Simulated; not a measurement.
# The vacancy V_Cs in CsHgF3 (Pm-3m) at charge +1, part 2 of 3

Aim: the structure, spin and electronic states of V_Cs in CsHgF3 (Pm-3m) with charge +1. The model is a cell of 40 host atoms with 1 Cs taken out.

Plane-wave PAW DFT, PBEsol and LDA; relaxation and single points of a defect supercell at fixed charge in a uniform background.

So far. Step 2 (Relaxation, PBEsol): After 60 cycles the residual stands at 1.9, against 2.3 at cycle 31 and a least value of 0.54. The cap of 60 cycles in the input ended the loop.

## 3. Relaxation

Level of this step: plane-wave PAW DFT, PBEsol; relaxation of all atoms of a defect supercell at fixed charge in a uniform background.

Random displacements of about 0.08 Å break the site symmetry at the start, so that the relaxation can reach a distorted minimum if there is one. Forces are taken at the zone centre alone. The cell holds 1 electron fewer than the neutral one, with a uniform background that keeps it neutral on the whole.

The mend: a small smearing, so that levels that cross can share an electron.

qp1.relax_smeared/input.yaml reads:

```yaml
crystal:
  lattice:
    - [9.1429157, 0.0, 0.0]
    - [0.0, 9.1429157, 0.0]
    - [0.0, 0.0, 9.1429157]
  atoms:
    - { symbol: Cs, position: [0.0, 0.0, 0.0] }
    - { symbol: Hg, position: [0.25, 0.25, 0.25] }
    - { symbol: F, position: [0.0, 0.25, 0.25] }
    - { symbol: F, position: [0.25, 0.25, 0.0] }
    - { symbol: F, position: [0.25, 0.0, 0.25] }
    - { symbol: Cs, position: [0.0, 0.0, 0.5] }
    - { symbol: Hg, position: [0.25, 0.25, 0.75] }
    - { symbol: F, position: [0.0, 0.25, 0.75] }
    - { symbol: F, position: [0.25, 0.25, 0.5] }
    - { symbol: F, position: [0.25, 0.0, 0.75] }
    - { symbol: Cs, position: [0.0, 0.5, 0.0] }
    - { symbol: Hg, position: [0.25, 0.75, 0.25] }
    - { symbol: F, position: [0.0, 0.75, 0.25] }
    - { symbol: F, position: [0.25, 0.75, 0.0] }
    - { symbol: F, position: [0.25, 0.5, 0.25] }
    - { symbol: Cs, position: [0.0, 0.5, 0.5] }
    - { symbol: Hg, position: [0.25, 0.75, 0.75] }
    - { symbol: F, position: [0.0, 0.75, 0.75] }
    - { symbol: F, position: [0.25, 0.75, 0.5] }
    - { symbol: F, position: [0.25, 0.5, 0.75] }
    - { symbol: Cs, position: [0.5, 0.0, 0.0] }
    - { symbol: Hg, position: [0.75, 0.25, 0.25] }
    - { symbol: F, position: [0.5, 0.25, 0.25] }
    - { symbol: F, position: [0.75, 0.25, 0.0] }
    - { symbol: F, position: [0.75, 0.0, 0.25] }
    - { symbol: Cs, position: [0.5, 0.0, 0.5] }
    - { symbol: Hg, position: [0.75, 0.25, 0.75] }
    - { symbol: F, position: [0.5, 0.25, 0.75] }
    - { symbol: F, position: [0.75, 0.25, 0.5] }
    - { symbol: F, position: [0.75, 0.0, 0.75] }
    - { symbol: Cs, position: [0.5, 0.5, 0.0] }
    - { symbol: Hg, position: [0.75, 0.75, 0.25] }
    - { symbol: F, position: [0.5, 0.75, 0.25] }
    - { symbol: F, position: [0.75, 0.75, 0.0] }
    - { symbol: F, position: [0.75, 0.5, 0.25] }
    - { symbol: Hg, position: [0.75, 0.75, 0.75] }
    - { symbol: F, position: [0.5, 0.75, 0.75] }
    - { symbol: F, position: [0.75, 0.75, 0.5] }
    - { symbol: F, position: [0.75, 0.5, 0.75] }
  host:
    repeats: [2, 2, 2]
    atoms:
      - { symbol: Cs, position: [0.0, 0.0, 0.0] }
      - { symbol: Hg, position: [0.5, 0.5, 0.5] }
      - { symbol: F, position: [0.0, 0.5, 0.5] }
      - { symbol: F, position: [0.5, 0.5, 0.0] }
      - { symbol: F, position: [0.5, 0.0, 0.5] }
total_charge: 1
basis:
  ecutwfc: 420
  xc_grid: 2
hamiltonian:
  xc: pbesol
kpoints:
  mp_grid: { grid: [1, 1, 1] }
scf:
  occupations: { method: fermi_dirac, width: 0.01 }
  max_iter: 60
output:
  forces: true
  charged_corrections:
    epsilon: 3.33
    static_epsilon: 15.26
    defect_position: [0.5, 0.5, 0.5]
relax:
  f_tol: 0.01
  max_steps: 80
  random_displacement: { amplitude: 0.08, seed: 7924 }
checkpoint:
  write: "../qp1.relax_smeared.run"
  compress: false
  write_wavefunctions: true
  write_every: 100000
```

Command:

```sh
$ dft run input.yaml --threads 4 --pin off --max-ram 6594MiB --backend cpu --events-out ev --progress --plain --runs-dir out
```

Numbers of over 12 decimals in the logs are rounded to 6 here.

Log:

```text
[...]
Crystal: 39 atoms, lattice volume = 764.283 Å³
Basis set: ecut = 420 eV, 14939 PW (Γ), exchange–correlation on 128×128×128 points (8 copies of the dense FFT grid, shifted against one another)
Bands: 234, of which v1, the nominal top of the filled ones, is band 195 counted from 1 (194 counted from 0)
Symmetry: 1 space group operations
k-points: 1
[...]
SCF iter   1: F=—  HF=-167667.685478 eV  |F-HF|=—  |Δ(HF+E_count)|=         —  Δρ=2.05e-2  dr2=3.77e0  ethr=1.77e-3  ⟨swp⟩=6.0  Hψ=862  notcnv=0  defer=19
[...]
SCF iter  37: F=-167667.415563 eV  HF=-167667.415565 eV  |F-HF|=1.51e-6  |Δ(HF+E_count)|=   3.47e-7  Δρ=1.78e-5  dr2=2.21e-6  ethr=6.41e-10  ⟨swp⟩=2.0  Hψ=637  notcnv=0
SCF 1 converged in 37 iterations: F = -167667.415563 eV  dr2 = 2.21e-6
[...]
relax step   1: F+E_penalty+E_count = -167667.41556302 eV  Δ(F+E_penalty+E_count) = +0.000e0 eV  max|allowed force component| = 1.141e0 eV/Å  Δτ_max = 0.0000 Å  (37 SCF iters, dr2 threshold 2.50e-6 eV, accepted)
[... the SCF cycles and remarks between the steps are left out from here to the last step ...]
relax step   2: F+E_penalty+E_count = -167668.06244696 eV  Δ(F+E_penalty+E_count) = -6.469e-1 eV  max|allowed force component| = 4.004e-1 eV/Å  Δτ_max = 0.1956 Å  (22 SCF iters, dr2 threshold 8.14e-5 eV, accepted)
relax step   3: F+E_penalty+E_count = -167668.52818623 eV  Δ(F+E_penalty+E_count) = -4.657e-1 eV  max|allowed force component| = 5.763e-1 eV/Å  Δτ_max = 0.2000 Å  (35 SCF iters, dr2 threshold 1.00e-5 eV, accepted)
relax step   4: F+E_penalty+E_count = -167668.55844134 eV  Δ(F+E_penalty+E_count) = -3.026e-2 eV  max|allowed force component| = 1.013e0 eV/Å  Δτ_max = 0.1346 Å  (19 SCF iters, dr2 threshold 4.09e-5 eV, accepted)
relax step   5: F+E_penalty+E_count = -167668.70316931 eV  Δ(F+E_penalty+E_count) = -1.447e-1 eV  max|allowed force component| = 6.550e-2 eV/Å  Δτ_max = 0.1043 Å  (21 SCF iters, dr2 threshold 1.00e-4 eV, accepted)
relax step   6: F+E_penalty+E_count = -167668.71156082 eV  Δ(F+E_penalty+E_count) = -8.392e-3 eV  max|allowed force component| = 1.703e-2 eV/Å  Δτ_max = 0.0703 Å  (25 SCF iters, dr2 threshold 2.68e-7 eV, accepted)
relax step   7: F+E_penalty+E_count = -167668.71219903 eV  Δ(F+E_penalty+E_count) = -6.382e-4 eV  max|allowed force component| = 4.712e-3 eV/Å  Δτ_max = 0.0149 Å  (21 SCF iters, accepted)
relax step   8: F+E_penalty+E_count = -167668.71210630 eV  Δ(F+E_penalty+E_count) = +9.273e-5 eV  max|allowed force component| = 1.737e-2 eV/Å  Δτ_max = 0.0144 Å  (19 SCF iters, rejected (line search))
SCF iter   1: F=—  HF=-167668.712181 eV  |F-HF|=—  |Δ(HF+E_count)|=         —  Δρ=1.46e-3  dr2=1.32e-2  ethr=2.38e-5  ⟨swp⟩=4.0  Hψ=461  notcnv=0  defer=31
[...]
SCF iter  18: F=-167668.712293 eV  HF=-167668.712293 eV  |F-HF|=5.32e-8  |Δ(HF+E_count)|=   5.01e-9  Δρ=2.79e-6  dr2=6.62e-8  ethr=2.56e-11  ⟨swp⟩=3.0  Hψ=573  notcnv=0
SCF 9 converged in 18 iterations: F = -167668.712293 eV  dr2 = 6.62e-8
relax step   9: F+E_penalty+E_count = -167668.71229338 eV  Δ(F+E_penalty+E_count) = -9.435e-5 eV  max|allowed force component| = 3.199e-3 eV/Å  Δτ_max = 0.0070 Å  (18 SCF iters, accepted)
NSCF: frozen V_eff on 1 k-points
the band table was solved once a step of the walk had ended and its energy, with any forces and stress, was formed, with the checks that follow a solve (912 applications of the Hamiltonian). They found nothing against the state; [...]
SCF converged after 18 iterations
Free energy (F): -167668.712293 eV
[...]
Internal energy: -167668.685711 eV  (E = F + TS)
E sigma→0 (E₀):  -167668.699002 eV
Entropy (-TS):   -0.026582 eV (-0.682 meV/atom)
Fermi energy:    4.825987 eV
[...]
--- Forces (eV/Å), atoms counted from 1 ---
  atom   1  Cs    -0.00031123     0.00033408     0.00013552
  atom   2  Hg    -0.00237135     0.00005004     0.00051609
  atom   3  F     -0.00075226     0.00060936    -0.00012837
  atom   4  F     -0.00097566     0.00057986    -0.00159636
  atom   5  F      0.00034932    -0.00010918     0.00014004
  atom   6  Cs    -0.00095302     0.00017218    -0.00007346
  atom   7  Hg    -0.00048060     0.00008761     0.00118399
  atom   8  F     -0.00307406     0.00033924     0.00034015
  atom   9  F      0.00001050    -0.00010250     0.00032542
  atom  10  F      0.00042099     0.00035877    -0.00039072
  atom  11  Cs    -0.00038475     0.00010938    -0.00037738
  atom  12  Hg    -0.00050573     0.00127286     0.00054903
  atom  13  F     -0.00116842    -0.00067220     0.00041471
  atom  14  F     -0.00105402    -0.00018168     0.00076310
  atom  15  F      0.00092954    -0.00083517     0.00040042
  atom  16  Cs    -0.00105851     0.00001323    -0.00017191
  atom  17  Hg    -0.00296158     0.00053344     0.00003640
  atom  18  F      0.00091233    -0.00085175     0.00029758
  atom  19  F      0.00055118    -0.00009759    -0.00169301
  atom  20  F      0.00112395    -0.00148606    -0.00018820
  atom  21  Cs    -0.00016759     0.00008384     0.00012292
  atom  22  Hg     0.00076478    -0.00150235    -0.00053919
  atom  23  F      0.00244279    -0.00073859    -0.00064524
  atom  24  F      0.00091563    -0.00024607     0.00223905
  atom  25  F      0.00041489     0.00059052    -0.00013765
  atom  26  Cs    -0.00040899     0.00018145    -0.00007067
  atom  27  Hg     0.00317958     0.00062165    -0.00081111
  atom  28  F      0.00116391     0.00005750     0.00089271
  atom  29  F      0.00024489     0.00023843    -0.00062663
  atom  30  F      0.00019307     0.00118713    -0.00020157
  atom  31  Cs    -0.00001665     0.00012037    -0.00012648
  atom  32  Hg     0.00319986    -0.00045800     0.00069048
  atom  33  F     -0.00098818     0.00020597    -0.00054830
  atom  34  F      0.00049499    -0.00046201    -0.00172589
  atom  35  F     -0.00110874     0.00186773     0.00069995
  atom  36  Hg     0.00146905     0.00056093     0.00144340
  atom  37  F      0.00089993     0.00035749     0.00043634
  atom  38  F      0.00031716     0.00017879    -0.00079208
  atom  39  F     -0.00122795    -0.00296579    -0.00074470
  max |Σ_I F_I| component: 3.84e-5 eV/Å
--- Charged-cell corrections in eV (Makov–Payne, q = +1.000 e, ε = 15.260) ---
  F (periodic)     = -167668.712293  (uncorrected; the corrections below are reported, never added to it)
  E_corr1          = +0.146416  (monopole, q²α_M/2εL)
  F Makov-Payne    = -167668.565878  (F + E_corr1; no measured alignment; for a localised charge, not one spread in a band: unchecked)
  no potential alignment in this run, which stands beside a crystal: run the host's input off dft write-host-input, and read the two finished runs by dft place-levels (neither reads a slab, a wire or a sheet, whose cell leaves a vacuum)
--- Band table (eV) ---
[...]
--- Relaxed structure (9 steps of the walk, 8 accepted, 0 SCFs on fresh bases) ---
  F+E_penalty+E_count = -167668.71229338 eV   max|allowed force component| = 3.199e-3 eV/Å
  atoms:
    - { symbol: Cs, position: [0.000427, -0.000670, 0.001898] }
    - { symbol: Hg, position: [0.252773, 0.251357, 0.253522] }
    - { symbol: F, position: [0.023711, 0.248497, 0.253664] }
    - { symbol: F, position: [0.252384, 0.248589, -0.020818] }
    - { symbol: F, position: [0.251006, -0.001098, 0.252412] }
    - { symbol: Cs, position: [0.000454, -0.000651, 0.501975] }
    - { symbol: Hg, position: [0.252022, 0.251404, 0.749587] }
    - { symbol: F, position: [-0.022717, 0.248551, 0.750213] }
    - { symbol: F, position: [0.242132, 0.242031, 0.521764] }
    - { symbol: F, position: [0.250971, -0.000348, 0.751514] }
    - { symbol: Cs, position: [0.000437, 0.499358, 0.001945] }
    - { symbol: Hg, position: [0.252010, 0.747312, 0.254298] }
    - { symbol: F, position: [-0.022861, 0.750219, 0.253624] }
    - { symbol: F, position: [0.252402, 0.750124, 0.024622] }
    - { symbol: F, position: [0.237733, 0.499754, 0.239436] }
    - { symbol: Cs, position: [0.000495, 0.499368, 0.501997] }
    - { symbol: Hg, position: [0.252760, 0.747369, 0.750359] }
    - { symbol: F, position: [0.023538, 0.750248, 0.750224] }
    - { symbol: F, position: [0.242043, 0.756718, 0.482215] }
    - { symbol: F, position: [0.237724, 0.499152, 0.764448] }
    - { symbol: Cs, position: [0.500430, -0.000642, 0.001922] }
    - { symbol: Hg, position: [0.748803, 0.251406, 0.254281] }
    - { symbol: F, position: [0.480119, 0.242259, 0.243896] }
    - { symbol: F, position: [0.748448, 0.248617, 0.024570] }
    - { symbol: F, position: [0.749724, -0.000180, 0.252439] }
    - { symbol: Cs, position: [0.500459, -0.000659, 0.501974] }
    - { symbol: Hg, position: [0.748050, 0.251376, 0.750350] }
    - { symbol: F, position: [0.520550, 0.242173, 0.759932] }
    - { symbol: F, position: [0.758717, 0.241979, 0.482208] }
    - { symbol: F, position: [0.749779, -0.000996, 0.751488] }
    - { symbol: Cs, position: [0.500427, 0.499358, 0.001909] }
    - { symbol: Hg, position: [0.748037, 0.747353, 0.253534] }
    - { symbol: F, position: [0.520657, 0.756492, 0.243923] }
    - { symbol: F, position: [0.748479, 0.750169, -0.020745] }
    - { symbol: F, position: [0.763118, 0.498937, 0.239395] }
    - { symbol: Hg, position: [0.748780, 0.747333, 0.749613] }
    - { symbol: F, position: [0.480249, 0.756523, 0.759993] }
    - { symbol: F, position: [0.758657, 0.756684, 0.521754] }
    - { symbol: F, position: [0.763103, 0.499704, 0.764526] }
```

Run time: 70 s. Hardware: 4 threads of Arm Neoverse V2, shared host; peak memory 0.91 GiB; 4.1 min of CPU time.

Step by step:

```csv
step,energy less that of the first step (eV),largest force component (eV/Å)
1,0.0000,1.1409
2,-0.6469,0.4004
3,-1.1126,0.5763
4,-1.1429,1.0131
5,-1.2876,0.0655
6,-1.2960,0.0170
7,-1.2966,0.0047
8,-1.2965,0.0174
9,-1.2967,0.0032
```

Relaxation step 8 was tried and not accepted.

The atoms that moved most (Å, from the sites as typed, ahead of the random displacement, the mean shift of all atoms taken out):

```csv
atom,dx,dy,dz,length
F3,0.213,-0.008,0.016,0.214
F13,-0.213,0.008,0.015,0.213
F18,0.211,0.008,-0.016,0.212
F8,-0.211,-0.007,-0.016,0.212
F23,-0.186,-0.065,-0.074,0.210
F33,0.185,0.065,-0.073,0.210
F4,0.018,-0.007,-0.208,0.209
F37,-0.184,0.065,0.074,0.209
```

The relaxed structure:

```xyz
39
Lattice="9.1429 0.0000 0.0000 0.0000 9.1429 0.0000 0.0000 0.0000 9.1429" Properties=species:S:1:pos:R:3 pbc="T T T"
Cs    0.0039   -0.0061    0.0174
Hg    2.3111    2.2981    2.3179
F     0.2168    2.2720    2.3192
F     2.3075    2.2728   -0.1903
F     2.2949   -0.0100    2.3078
Cs    0.0041   -0.0060    4.5895
Hg    2.3042    2.2986    6.8534
F    -0.2077    2.2725    6.8591
F     2.2138    2.2129    4.7704
F     2.2946   -0.0032    6.8710
Cs    0.0040    4.5656    0.0178
Hg    2.3041    6.8326    2.3250
F    -0.2090    6.8592    2.3189
F     2.3077    6.8583    0.2251
F     2.1736    4.5692    2.1891
Cs    0.0045    4.5657    4.5897
Hg    2.3110    6.8331    6.8605
F     0.2152    6.8595    6.8592
F     2.2130    6.9186    4.4089
F     2.1735    4.5637    6.9893
Cs    4.5754   -0.0059    0.0176
Hg    6.8462    2.2986    2.3249
F     4.3897    2.2150    2.2299
F     6.8430    2.2731    0.2246
F     6.8547   -0.0016    2.3080
Cs    4.5757   -0.0060    4.5895
Hg    6.8394    2.2983    6.8604
F     4.7593    2.2142    6.9480
F     6.9369    2.2124    4.4088
F     6.8552   -0.0091    6.8708
Cs    4.5754    4.5656    0.0175
Hg    6.8392    6.8330    2.3180
F     4.7603    6.9165    2.2302
F     6.8433    6.8587   -0.1897
F     6.9771    4.5617    2.1888
Hg    6.8460    6.8328    6.8536
F     4.3909    6.9168    6.9486
F     6.9363    6.9183    4.7704
F     6.9770    4.5688    6.9900
```

The largest force component ends at 0.0032 eV/Å, within the tolerance of 0.01 eV/Å. The energy fell by 1.30 eV, counted from the randomly displaced start.

The atoms nearest to the centre after the run:

```csv
atom,distance (Å)
F33,3.319
F23,3.327
F19,3.331
F38,3.338
F9,3.341
F37,3.344
F29,3.345
F28,3.353
F15,3.380
F35,3.386
F20,3.405
F39,3.411
```

[end of part 2 of 3]

[Logs are printed without paths, hosts, clocks, repeated set-up lines and the standing remarks that a program may print on its own settings, such as how far it seeks lower states.]

[Hosts, paths, dates, database ids (printed as entryN), source tags and the programs' standing remarks are cut or masked in the printed files.]

[A defect's name tells the site on which it was built; relaxed atoms can leave that site.]

[For some hosts the program warned that the k-mesh of the response run may be too coarse for force constants and the static dielectric constant; such warnings are not shown here.]
